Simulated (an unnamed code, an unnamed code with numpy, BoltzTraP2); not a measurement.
## C (Diamond): Seebeck coefficient, 300 K against p-type doping, fitted and tested on a withheld row

System: C (Diamond), 2 C in the cell, space group Fd-3m. Cell as run: a = 2.522, b = 2.522, c = 2.522 Å, angles 60.0, 60.0, 60.0°, 2 atoms. From the study “C (Diamond): band edges, effective masses and transport”.

Method: DFT PBEsol, scalar-relativistic, plane waves, PAW (unnamed code). Settings shared by all rows: cutoff 420 eV, Gaussian occupations. At 300 K and 1e18 cm⁻³ the holes give a Lorenz number of 2.27e-8 V²/K², against 1.86e-8 for one parabolic band: non-parabolic or further bands raise it, and so does an edge that the interpolation resolves poorly, so the value is rough. Semilocal functionals usually give gaps that are too small, and light masses that are too light along with them. The cell is held at the given size, where this functional leaves a pressure of -4.8 GPa; gaps, masses and elastic constants belong to that cell. Without spin–orbit coupling the valence top is threefold; the coupling would split off one band and change the heavy-hole masses.

Boltzmann transport in rigid bands with a constant relaxation time, without phonon drag. Mean of the diagonal.

Results; the value marked ? is withheld:

| p-type doping (cm⁻³) | Seebeck coefficient, 300 K (μV/K) |
| --- | --- |
| 1.000e17 | ? |
| 1.000e18 | 513.2 |
| 3.000e18 | 419.6 |
| 1.000e19 | 319.6 |
| 3.000e19 | 235.4 |
| 1.000e20 | 160.0 |
| 3.000e20 | 97.6 |
| 1.000e21 | 40.3 |

Q: What Seebeck coefficient, 300 K should the row at p-type doping = 1.000e17 cm⁻³ hold? Fit a suitable law to the other rows.

**Law.** For a non-degenerate semiconductor the Seebeck coefficient moves by (k/e) ln 10 = 198 μV/K for each decade of carriers, a straight line in log10 n. Only rows with |S| over 200 μV/K (a picked bound, near the onset of degeneracy) and past any maximum of |S| are used. In symbols, S = c0 + c1 log10 n, with Seebeck coefficient, 300 K in μV/K.

**Fit.** Least squares on 4 rows: the means are 18.7385 for log10 n and 371.95 for the value; the sums about the means are Sxx = 1.22753 and Sxy = -231.305. So c1 = Sxy/Sxx = -188.432 and c0 = 371.95 − c1 × 18.7385 = 3902.88.

| p-type doping (cm⁻³) | log10 n | computed | fit | computed − fit |
| --- | --- | --- | --- | --- |
| 1.000e18 | 18 | 513.2 | 511.10 | 2.10 |
| 3.000e18 | 18.477 | 419.6 | 421.22 | -1.62 |
| 1.000e19 | 19 | 319.6 | 322.67 | -3.07 |
| 3.000e19 | 19.477 | 235.4 | 232.79 | 2.61 |

The slope is -188 μV/K a decade, 95 % of the non-degenerate 198.

**Prediction.** At p-type doping = 1.000e17 cm⁻³, log10 n = 17, so the law predicts 699.54 μV/K. The computed value is 711.1 μV/K, 11.56 above the prediction (1.7 % of it). The row lies beyond the fitted rows, so this is an extrapolation. The miss is 4.8 times the rms residual of the fit, 2.41.

So the prediction fails: the law follows the fitted rows but not this one.

Wall times in the study that this comes from, which may hold more runs than are used here (unnamed code, PBEsol, C, 2 atoms, cutoff 420 eV), all on 4 threads of Intel Xeon Platinum 8559C (Emerald Rapids), shared host:

| run | k-mesh | dense mesh | runs | wall time |
| --- | --- | --- | --- | --- |
| SCF | 8×8×8 | – | 1 | 0.18 s |
| SCF | 12×12×12 | – | 1 | 0.27 s |
| SCF, dense-mesh levels and bands, from a saved state | 12×12×12 | 24×24×24 | 1 | 0.63 s |
| SCF and states at listed k-points, from a saved state | 12×12×12 | – | 3 | 0.32 to 0.37 s each |

[Hosts, paths, dates, database ids (printed as entryN), source tags and the programs' standing remarks are cut or masked in the printed files.]
